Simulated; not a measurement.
# Monolayer MoSeS: surface electronic structure, part 2 of 4

Aim: the bands that angle-resolved photoemission would see on monolayer MoSeS, and the vacuum level.

DFT, LDA, plane-wave PAW, default files, scalar-relativistic (the session's first sound run).

So far, gap on the k-mesh (eV): step 2 (the crystal that the slab is cut from) 0.976.

**4. Layer-resolved bands, DOS and potential**

The main run: bands along the zone's path, the projected DOS and the planar potential.

input.yaml reads:

```yaml
crystal:
  lattice:
    - [3.2525112015, 3.0e-10, 0.0]
    - [-1.626255601, 2.8167573264, 0.0]
    - [0.0, 0.0, 18.2065315064]
  atoms:
    - { symbol: S, position: [0.3333333333, 0.6666666667, 0.586468387] }
    - { symbol: Mo, position: [0.0, 0.0, 0.504660496] }
    - { symbol: Se, position: [0.3333333333, 0.6666666667, 0.41358132] }
kpoints:
  mp_grid: { grid: [12, 12, 1] }
scf:
  occupations: { method: fermi_dirac, width: 0.02 }
  n_extra_bands: 8
hamiltonian:
  xc: lda
  pseudopotentials: { kind: paw }
output:
  forces: true
  write_potential: true
  volumetric_format: []
  efg: { contact_densities: true }
  dos:
    projected: true
    de: 0.05
    e_range: [-30, 12]
    method: { smearing: { sigma: 0.12, scheme: gaussian } }
  eigenstates:
    kpoints:
      - [0.33333333, 0.33333333, 0.0]
      - [0.31666667, 0.31666667, 0.0]
      - [0.3, 0.3, 0.0]
      - [0.28333333, 0.28333333, 0.0]
      - [0.26666667, 0.26666667, 0.0]
      - [0.25, 0.25, 0.0]
      # [... 40 more points ...]
      - [0.36666667, 0.26666667, 0.0]
      - [0.35, 0.3, 0.0]
    e_range: [-8.0, 6.0]
    unfold:
      supercell_matrix: [[1, 0, 0], [0, 1, 0], [0, 0, 1]]
      layers:
        axis: 3
        edges: [0.192239, 0.435133, 0.458325, 0.541675, 0.564867, 0.807761]
efield:
  axis: 3
  dipole_correction: true
```

On the command line:

```
$ dft run input.yaml --threads 2 --pin off --max-ram 4096MiB --backend cpu --events-out ev --progress --plain --runs-dir out
```

Numbers of over 12 decimals in the logs are rounded to 6 here.

What it wrote:

```text
[...]
Crystal: 3 atoms, lattice volume = 166.800 Å³
Basis set: ecut = 420 eV, 3325 PW (Γ)
Bands: 26, of which v1, the nominal top of the filled ones, is band 18 counted from 1 (17 counted from 0)
Symmetry: 6 space group operations
[...]
k-points: 19 of 144 (time reversal used)
[...]
SCF iter   1: F=—  HF=-11098.052477 eV  |F-HF|=—  |Δ(HF+E_count)|=         —  Δρ=5.16e-3  dr2=1.49e-1  ethr=1.77e-3  p=-0.059 e·Å  D=-6.39e-2 V/Å  ΔV_dip=1.16 eV  dr2_dipole=4.04e-2  V_vac-E_F(+/−)=5.76/4.60 eV  ⟨swp⟩=9.4  Hψ=2855  notcnv=0  defer=2
[...]
SCF iter   9: F=-11098.038482 eV  HF=-11098.038482 eV  |F-HF|=4.61e-9  |Δ(HF+E_count)|=   3.93e-8  Δρ=3.44e-6  dr2=1.43e-8  ethr=2.78e-10  p=-0.036 e·Å  D=-3.88e-2 V/Å  ΔV_dip=0.71 eV  dr2_dipole=5.58e-11  V_vac-E_F(+/−)=5.51/4.80 eV  ⟨swp⟩=19.0  Hψ=4112  notcnv=0
SCF 1 converged in 9 iterations: F = -11098.038482 eV  dr2 = 1.43e-8
[...]
efield: sawtooth ramp at fractional position 0.9500 (kept from the solve that this one continues, or follows in the run), width 0.1000; the density the first Hamiltonian is built on has a dipole p = -0.036 e·Å; the dipole correction subtracts the counter field D = -3.88e-2 V/Å, which shifts the + side's vacuum level by +0.71 eV against the − side's; the planar-averaged density in the ramp window peaks in size at 1.3e-5 e/Å³
[...]
SCF converged after 9 iterations
Free energy (F): -11098.038482 eV
[...]
Internal energy: -11098.038482 eV  (E = F + TS)
E sigma→0 (E₀):  -11098.038482 eV
Fermi energy:    0.606197 eV
Dipole field:    D = -0.038818 V/Å  (p = -0.035783 e·Å, saw-weighted, corrected)
Work function:   Φ+ = 5.5088 eV   Φ− = 4.8020 eV
[...]
--- Forces (eV/Å), atoms counted from 1 ---
  atom   1  S      0.00000000    -0.00000000     0.09571505
  atom   2  Mo     0.00000000    -0.00000000     0.01233951
  atom   3  Se     0.00000000    -0.00000000    -0.10704953
  max |Σ_I F_I| component: 1.01e-3 eV/Å
[...]
atom   1  S  V_zz =    -6.402927   η = 0.0000   by run symmetry: allowed
            electrostatic potential = -1625.823617 V   contact ρ = 19607.238767 e/Å³
  atom   2  Mo V_zz =    -8.178327   η = 0.0000   by run symmetry: allowed
            electrostatic potential = -6340.275088 V   contact ρ = 592709.910679 e/Å³
  atom   3  Se V_zz =   -12.054946   η = 0.0000   by run symmetry: allowed
            electrostatic potential = -4701.475485 V   contact ρ = 261631.952423 e/Å³
--- Band table (eV; the first three rows and the last of 19) ---
  k-point 0: bands = [... 14 lower, -1.9391, -1.5403, -1.5403, -0.0390, 2.6612, 2.6612, 3.0533, 3.0533, ... 4 higher]
  k-point 1: bands = [... 14 lower, -2.2994, -1.6770, -1.3080, -0.0878, 2.4623, 2.6859, 2.7983, 2.9464, ... 4 higher]
  k-point 2: bands = [... 14 lower, -2.5965, -1.9228, -1.2359, -0.3263, 2.0283, 2.4265, 2.5619, 3.2444, ... 4 higher]
  k-point 18: bands = [... 14 lower, -3.6707, -3.0255, -2.1451, -0.2428, 1.2568, 2.8011, 3.2258, 4.5030, ... 4 higher]
```

Elapsed: 12 s, on 2 threads of Arm Neoverse V2, shared host; peak memory 0.48 GiB; 23 s of CPU time.

This step gave:

| Item | Value |
| --- | --- |
| free energy | -11098.0385 eV |
| Fermi energy | 0.6062 eV |
| share of occupied states in no projected shell | 0.0103 of the occupied states in the window |
| ionisation potential, upper face | 6.154 eV |
| upper vacuum level less the lowest empty level (Kohn–Sham affinity) | 4.858 eV |
| ionisation potential, lower face | 5.447 eV |

A(k,E), total over k along the path and E. Zero: valence-band maximum.

Values in eV⁻¹, 12 rows by 16 columns, each cell a mean:
```
0.2 0.4 0.9 1.1 0.8 0.1 0.1 0.1 0.3 0.9 1.1 1.8 1.8 2.1 0.9 0.2
1.8 1.9 1.1 0.8 1.3 3.2 3.8 3.7 2.5 1.2 1.1 0.4 0.3 0.8 1.9 1.9
0.3 1.1 1.9 2.2 2.1 0.8 0.1 0.3 1.2 1.9 2.0 2.0 1.6 1.4 1.0 0.3
0.9 0.1 0.1 0.1 0.1 0.1 0.1 0.1 0.1 0.1 0.1 0.1 0.1 0.1 0.1 0.9
0.9 0.3 0.1 0.1 0.8 1.0 0.9 1.0 1.0 0.2 0.1 0.1 0.1 0.2 0.7 1.0
0.1 0.9 1.5 2.0 1.4 1.0 0.5 0.8 1.1 1.3 1.5 1.9 2.0 1.1 0.4 0.1
1.0 1.2 0.9 1.2 1.1 1.6 2.6 2.1 1.2 1.7 1.7 1.0 1.1 1.7 1.1 1.0
1.1 1.4 1.1 1.0 2.1 2.2 1.9 2.1 2.1 1.2 1.1 1.0 1.0 1.0 1.7 1.2
2.0 1.7 1.7 1.9 1.0 0.3 0.1 0.1 0.9 1.6 1.5 1.1 1.1 1.1 1.3 2.0
1.3 1.5 1.4 1.0 0.6 0.1 0.0 0.1 0.2 1.0 0.9 1.2 1.0 1.1 0.8 1.3
1.0 0.7 0.4 0.1 0.4 1.0 1.0 1.0 0.7 0.2 0.7 1.1 0.9 1.0 1.2 1.0
0.0 0.0 0.0 0.0 0.0 0.0 0.0 0.0 0.0 0.0 0.0 0.0 0.1 0.0 0.0 0.0
```
Columns: k along the path (Å⁻¹) from 0 to 3.05; rows upwards: E (eV) from -7.05 to 4.25.

A(k,E), top over k along the path and E. Zero: valence-band maximum.

Ten even steps from '_' (0.00 eV⁻¹) to '@' (1.22 eV⁻¹), each cell a mean:
```
______..::::--..____________________..------::--==::..______
______________::--..____________::--::__..::....::--::______
----==--::________--**@@##@@##++..__::--..__________..====--
______....--==**##@@%%############++::______________________
______..::::::::....____________..::==----::..______________
__________....______________________________________________
____________________________________________________________
____________________________________________________________
________________--++====--====++--______________________..__
____....::--==**--______________::==::____..------::....____
________::--::....::::..__..::::::..::==**++==----__________
__..==++--__________..::++--....__..--==--::::::--++--::____
--==..____--::::....::::..::::______________........--::====
::..__::::____::**++==++==++==**++====--____________..::..::
++**%%**========..::--______::--..::__..----======++++##**++
==++====----==----..____________----==----::........::::====
==..____..--::..__________________..----==::------::....::==
====..==::..::..____________________..__..====--==--..__--==
----**==--::__..::--::______..::::::::----________..++##----
____________________..::--::..____________::--::::::..______
____________________________________________________________
____________________________________________________________
```
Columns: k along the path (Å⁻¹) from 0 to 3.05; rows upwards: E (eV) from -7.05 to 4.25.

A(k,E), middle over k along the path and E. Zero: valence-band maximum.

Ten even steps from '_' (0.00 eV⁻¹) to '@' (2.20 eV⁻¹), each cell a mean:
```
______::------..____________________..------::::==----::____
::____________..::..____________::::..__::--------==::__..::
++##**--::________::==##++**++==..__::==..__________::%%%%++
__..--**====++******++==--==++++++++::____..++==++****..____
____..==##**++==--::__________..--==##%%@@@@##**##**==..____
++**--____::::..____________________________________..++**++
____________________________________________________________
____________________________________________________________
++==____________..----::::::----::____________________::++++
__..**++====----::______________..--::____..------====--..__
________..::::......::......::........==**==::....__________
____......________::==++##++==------++==::......::::....____
::..______::::----::::::....::..::..______________......::::
______....____..++**++%%##%%++**==::--::____________________
__..::::..::::--..----..__..----....__..::::------::..::..__
--------::::--::--..____________----::..::....____..::::::--
::________::....____________________::::::..::::::........::
....__::..__::::____________________..____..........____....
::::--::::::__..----::______::----------::__________::--::::
____________________..::--::::____________..........________
____________________________________________________________
____________________________________________________________
```
Columns: k along the path (Å⁻¹) from 0 to 3.05; rows upwards: E (eV) from -7.05 to 4.25.

A(k,E), bottom over k along the path and E. Zero: valence-band maximum.

Ten even steps from '0' (0.00 eV⁻¹) to '9' (1.70 eV⁻¹), each cell a mean:
```
000122210000000000022222321100
000000012000000022101212221000
221100000259896410010000000332
001101123442224322100000001000
000122234300000233433200000000
000001200000000000000000000000
000000000000000000000000000000
000000000000000000000000000000
000000000000000000000000000000
001111000000000000000011111000
000013444331013343113333200000
002320000123532223664322342100
220002222122222010000011122122
100120002210000210000000001201
334421131000000012000111122343
333322311000000001311000001233
310012100000000000133111111113
420210110000000000001332210024
235321001110001111122000013532
000000000001111000000233332000
000000000000000000000000000000
000000000000000000000000000000
```
Columns: k along the path (Å⁻¹) from 0 to 3.05; rows upwards: E (eV) from -7.05 to 4.25.

Peaks of A(k,E) at the labelled points: for each region the eleven nearest the zero at most, each over 6 % of that point's highest, and the highest may be left out; weight and spread sum the levels within three half widths or 0.3 eV, so near peaks share levels. Peaks of the spectral function, the first 40 of 108 rows:

```
point  weight on  E (eV)  A (1/eV)  weight near the peak  rms spread of levels (eV)
    K      total   -5.43     6.413                     1                          0
    K      total   -4.71     6.386                     1                          0
    K      total   -4.21     6.343                     1                          0
    K      total   -3.63     6.456                     1                          0
    K      total   -2.99     6.278                     1                          0
    K      total   -2.11     6.222                     1                          0
    K      total   -0.19     6.187                     1                          0
    K      total    1.31     6.174                     1                          0
    K      total    2.85     6.405                     1                          0
    K      total    3.27      6.47                     1                          0
    K        top   -5.43     1.551                 0.242                          0
    K        top   -4.71     1.766                 0.276                          0
    K        top   -4.21     1.846                 0.291                          0
    K        top   -3.63     1.575                 0.242                          0
    K        top   -2.99     2.854                 0.457                          0
    K        top   -2.11     1.894                 0.304                          0
    K        top   -0.19     0.469                 0.075                          0
    K        top    1.31     0.317                 0.051                          0
    K        top    2.85     1.517                 0.239                          0
    K        top    3.27      0.63                 0.095                          0
    K     middle   -5.43      1.78                 0.278                          0
    K     middle   -4.71     0.794                 0.122                          0
    K     middle   -4.21     1.545                 0.244                          0
    K     middle   -3.63     2.724                 0.426                          0
    K     middle   -2.99     0.406                 0.061                          0
    K     middle   -2.11       1.9                 0.306                          0
    K     middle   -0.19     4.648                 0.752                          0
    K     middle    1.31     4.553                 0.738                          0
    K     middle    2.85     2.949                 0.457                          0
    K     middle    3.27     4.451                 0.691                          0
    K     bottom   -5.43     1.553                 0.241                          0
    K     bottom   -4.71     2.355                 0.371                          0
    K     bottom   -4.21     1.733                 0.273                          0
    K     bottom   -3.63     1.613                 0.249                          0
    K     bottom   -2.99     2.059                 0.329                          0
    K     bottom   -2.11     1.499                 0.241                          0
    K     bottom   -0.19     0.663                 0.107                          0
    K     bottom    1.31     0.243                 0.039                          0
    K     bottom    2.85     1.508                 0.238                          0
    K     bottom    3.27     0.749                 0.114                          0
```

The DOS has structure finer than the step of the table below, so its rows give means over 0.5 eV, whole bins alone (the curve runs from -16.2 to 6.12 eV). Peaks (eV: height): total -3.98: 5.64, -3.28: 5.34, -1.78: 4.70, 1.92: 5.24; Mo 4d -3.18: 1.80, -0.78: 2.01, 1.92: 3.53, 2.22: 2.74; S 3p -5.08: 1.43, -3.98: 1.88, -3.28: 1.95, -1.68: 1.28; Se 4p -5.08: 1.09, -3.98: 1.51, -3.28: 1.44, -1.78: 1.93; S 3s -12.18: 2.49.

* holds the states left over by the projection beside any projected weight of its own. DOS against E, zero at the valence-band maximum; means over each step; 7 of 8 lines; values in states/eV/cell:

```
E (eV)   total    Mo 4d     S 3p    Se 4p     S 3s    Se 4s    Mo 5s
 -15.0  6.4e-5        0        0        0   7.2e-6   3.2e-5   2.4e-5
 -14.5   0.198   8.2e-4  0.00167  0.00209   0.0230    0.101   0.0694
 -14.0   0.591  0.00830  0.00591   0.0140   0.0704    0.320    0.168
 -13.5   0.733   0.0246  0.00818   0.0251   0.0862    0.445    0.137
 -13.0    1.70   0.0984   0.0167   0.0374    0.458    0.951    0.115
 -12.5    3.25    0.366   0.0409   0.0334     1.36     1.34   0.0797
 -12.0    1.53    0.255   0.0173  0.00305     1.12    0.113   0.0152
 -11.5  6.7e-4   1.2e-4   6.3e-6        0   5.2e-4   2.7e-5   1.6e-6
 -11.0       0        0        0        0        0        0        0
 -10.5       0        0        0        0        0        0        0
 -10.0       0        0        0        0        0        0        0
  -9.5       0        0        0        0        0        0        0
  -9.0       0        0        0        0        0        0        0
  -8.5       0        0        0        0        0        0        0
  -8.0       0        0        0        0        0        0        0
  -7.5       0        0        0        0        0        0        0
  -7.0       0        0        0        0        0        0        0
  -6.5  6.9e-5   1.1e-5   1.8e-5   3.1e-5        0        0   5.8e-6
  -6.0   0.360   0.0691   0.0921    0.155  0.00672  0.00391   0.0278
  -5.5    2.16    0.632    0.552    0.789   0.0317   0.0208    0.105
  -5.0    2.97    0.975     1.00    0.831   0.0219   0.0325   0.0617
  -4.5   0.975    0.268    0.301    0.355  0.00582   0.0224  0.00878
  -4.0    3.58    0.954     1.17     1.01    0.134    0.115    0.136
  -3.5    2.37    0.754    0.809    0.654   0.0437   0.0352   0.0343
  -3.0    3.07     1.16     1.11    0.707   0.0249   0.0101  0.00744
  -2.5    1.72    0.638    0.563    0.453  0.00715  0.00668   0.0103
  -2.0    2.74    0.893    0.669     1.06   0.0421   0.0317  0.00647
  -1.5    3.04    0.714    0.901     1.29   0.0289   0.0392   0.0112
  -1.0    2.32    0.975    0.584    0.658   0.0163   0.0117   0.0195
  -0.5    2.24     1.42    0.499    0.234   0.0157  0.00734   0.0144
   0.0   0.455    0.282    0.133   0.0217  0.00307  0.00382   8.6e-4
   0.5  5.2e-4   3.1e-4   1.7e-4   2.5e-5        0   4.4e-6   6.7e-7
   1.0  0.0198   0.0160  0.00100  0.00140        0        0  0.00116
   1.5   0.972    0.668   0.0834    0.165   3.3e-4  0.00788   0.0204
   2.0    4.20     2.72    0.424    0.828  0.00942   0.0420   0.0456
   2.5    3.55     2.02    0.740    0.527   0.0644   0.0318   0.0427
   3.0    2.64     1.30    0.614    0.499   0.0507   0.0278  0.00574
   3.5    1.53    0.701    0.338    0.332   0.0361   0.0250  0.00267
   4.0    2.36     1.05    0.552    0.575   0.0441   0.0338  0.00491
   4.5   0.741    0.358    0.142    0.156   0.0323   0.0217  0.00176
   5.0   0.220  0.00503  0.00267  0.00447  0.00681  0.00568   0.0226
   5.5   0.505  0.00977  0.00836  0.00717  0.00800  0.00620   0.0659
```

This run's widths, added to any smearing of the DOS itself: Gaussian 0.2 eV, Lorentzian 0.2 eV plus 0.05 an eV of depth. The intensity by binding energy, zero at the valence-band maximum; values in % of the maximum within 13 eV:

```
binding energy (eV)  100 eV  250 eV  1486.7 eV  5414.7 eV
               -1.0    2.14    2.57       2.55       1.20
               -0.5    3.80    4.83       4.64       2.00
                0.0    16.8    23.5       21.0       7.58
                0.5    48.8    76.2       70.2       25.1
                1.0    56.6    70.6       70.8       31.5
                1.5    76.4    77.1       83.1       43.8
                2.0    66.5    74.8       80.1       40.2
                2.5    55.5    59.5       57.1       25.7
                3.0    84.0    86.7       79.4       34.5
                3.5    77.5    76.5       73.6       36.1
                4.0    87.6    83.1       83.3       45.3
                4.5    46.4    45.8       46.2       24.1
                5.0    68.1    69.3       68.0       33.1
                5.5    48.2    50.9       53.5       27.8
                6.0    17.4    17.6       19.1       10.6
                6.5    6.29    6.32       6.83       3.95
                7.0    3.71    3.66       4.05       2.54
                7.5    2.76    2.65       3.06       2.12
                8.0    2.35    2.19       2.67       2.04
                8.5    2.24    2.02       2.60       2.18
                9.0    2.36    2.05       2.79       2.52
                9.5    2.74    2.30       3.29       3.15
               10.0    3.53    2.87       4.26       4.24
               10.5    5.13    4.08       6.19       6.29
               11.0    8.81    6.86       10.5       10.7
               11.5    19.7    15.1       22.8       22.8
               12.0    53.1    40.4       60.5       60.0
               12.5    70.3    54.7       89.6       98.4
               13.0    46.8    37.1       66.8       80.2
               13.5    24.9    20.0       38.3       48.5
               14.0    15.1    12.1       24.1       31.4
               14.5    8.62    6.87       13.5       17.6
               15.0    4.56    3.64       6.85       8.60
               15.5    2.83    2.27       4.11       4.99
               16.0    1.98    1.60       2.81       3.33
```

Maxima picked by a test of local sharpness, so broad peaks and shoulders can be missing; peaks within 0.45 eV of a curve's cut are left out. Valence peaks, by row:

| photon energy (eV) | binding energy (eV) | height (% of the maximum within 13 eV) | main shell | its share (%) |
| --- | --- | --- | --- | --- |
| 100 | 12.4 | 71.49 | S 3s | 76.23 |
| 100 | 5.105 | 70.3 | S 3p | 77.51 |
| 100 | 3.905 | 90.81 | S 3p | 74.88 |
| 100 | 3.205 | 100 | S 3p | 80.1 |
| 100 | 1.705 | 88.06 | S 3p | 74.44 |
| 100 | 0.7548 | 62.49 | S 3p | 71.58 |
| 250 | 12.4 | 55.36 | S 3s | 59.38 |
| 250 | 5.105 | 72.6 | Mo 4d | 47.95 |
| 250 | 3.905 | 86.24 | Mo 4d | 42.51 |
| 250 | 3.205 | 100 | Mo 4d | 48.11 |
| 250 | 1.755 | 92.84 | Mo 4d | 45.7 |
| 250 | 0.7048 | 91.32 | Mo 4d | 69.66 |
| 1487 | 12.5 | 89.89 | S 3s | 47.95 |
| 1487 | 5.155 | 71.73 | Mo 4d | 46.46 |
| 1487 | 3.905 | 86.42 | Mo 4d | 40.7 |
| 1487 | 3.205 | 92.76 | Mo 4d | 49.75 |
| 1487 | 1.755 | 100 | Se 4p | 41.62 |
| 1487 | 0.7048 | 84.58 | Mo 4d | 72.14 |
| 5415 | 12.6 | 100 | Se 4s | 60.85 |
| 5415 | 5.155 | 35.11 | Se 4p | 51.04 |
| 5415 | 3.905 | 46.94 | Se 4p | 43.23 |
| 5415 | 3.255 | 41.89 | Se 4p | 47.95 |
| 5415 | 1.755 | 51.79 | Se 4p | 60.21 |
| 5415 | 0.7548 | 31.54 | Mo 4d | 52.07 |

(Part 2 of 4 ends here.)

[Logs are printed without paths, hosts, clocks, repeated set-up lines and the standing remarks that a program may print on its own settings, such as how far it seeks lower states.]

[Hosts, paths, dates, database ids (printed as entryN), source tags and the programs' standing remarks are cut or masked in the printed files.]

[Maps of the electrostatic potential energy from the program leave out the sawtooth potential of an applied field or a dipole correction, so their vacuum need not be flat; work functions include it.]
